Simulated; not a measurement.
Computed results, one entry a study.

**Tl (P6_3/mmc): converging λ and the resistivity**

Symmetry: P6_3/mmc, No. 194, hexagonal system. The conventional cell has a = 3.571 Å, b = 3.571 Å, c = 5.671 Å, α = 90.00°, β = 90.00°, γ = 120.00°. Nearest to Tl lie 12 Tl at 3.51 to 3.57 Å.

```xyz
2
Lattice="3.5707 0.0000 0.0000 -1.7853 3.0923 0.0000 0.0000 0.0000 5.6711" Properties=species:S:1:pos:R:3 pbc="T T T"
Tl    0.0000    2.0615    1.4178
Tl    1.7853    1.0308    4.2533
```

```yaml
method: DFT PBE, scalar-relativistic, plane waves, PAW
program: unnamed code
settings_of_one_run: cutoff 420 eV, 12×12×6 k-mesh, Methfessel-Paxton occupations, smearing width 0.2 eV, 12×12×8 scattering mesh, 3×3×1 q-mesh
cost: 18 runs, 5.9 min in all on 4 threads of Arm Neoverse V1, shared host (the runs of this entry)
notes: The program’s warnings: eigensolver not converged. The q mesh has one point along an axis, so branches along it are rough. The resistivity is not converged: the component that moves most changes by 13 % between the two finest meshes at 300 K. No spin–orbit coupling, which matters for Tl. Rows over the melting point describe no crystal. In the run quoted no mode is imaginary at the wavevectors of the 3×3×1 mesh; another run of the session found or stopped at an imaginary mode. The q mesh has a single point along one axis, so the branches along it come from the interpolation and are rough. Only scattering by harmonic phonons counts; impurities, grain boundaries and thermal expansion are left out.
run: PBE, q 3×3×1, k 12×12×6, scattering 12×12×8 (k mesh 12×12×6)
coupling_constant_lambda: 0.894
log_mean_phonon_energy_omega_log: 4.42 meV
states_at_the_fermi_level: 0.463 states/eV/spin/cell
resistivity_at_300_k: 18.8, 18.8, 13.2 μΩ cm (xx, yy, zz)
drude_plasma_energy: 6.96, 6.96, 7.95 eV (xx, yy, zz)
resistivity_times_mean_free_path: 12.2, 12.2, 9.59 × 10⁻¹⁶ Ω m² (xx, yy, zz)
hall_coefficient_at_300_k: -12, -12, -4.7 (field along x, y, z) × 10⁻¹¹ m³/C
change_between_its_two_finest_scattering_meshes: λ 2 %, resistivity at 300 K 13 %
time_of_that_run: 99 s
```

In the run with k mesh 12×12×6 (q 3×3×1, k 12×12×6, scattering 12×12×8), Tl (P6_3/mmc) has λ = 0.89 and a phonon-limited resistivity of 16.9 μΩ cm at 300 K; too few runs ended for the comparison that was planned. The coupling is strong (λ = 0.89 in the run with k mesh 12×12×6), so phonons raise the electrons' mass at the Fermi surface by about 89 %.

[Logs are printed without paths, hosts, clocks, repeated set-up lines and the standing remarks that a program may print on its own settings, such as how far it seeks lower states.]

[Hosts, paths, dates, database ids (printed as entryN), source tags and the programs' standing remarks are cut or masked in the printed files.]
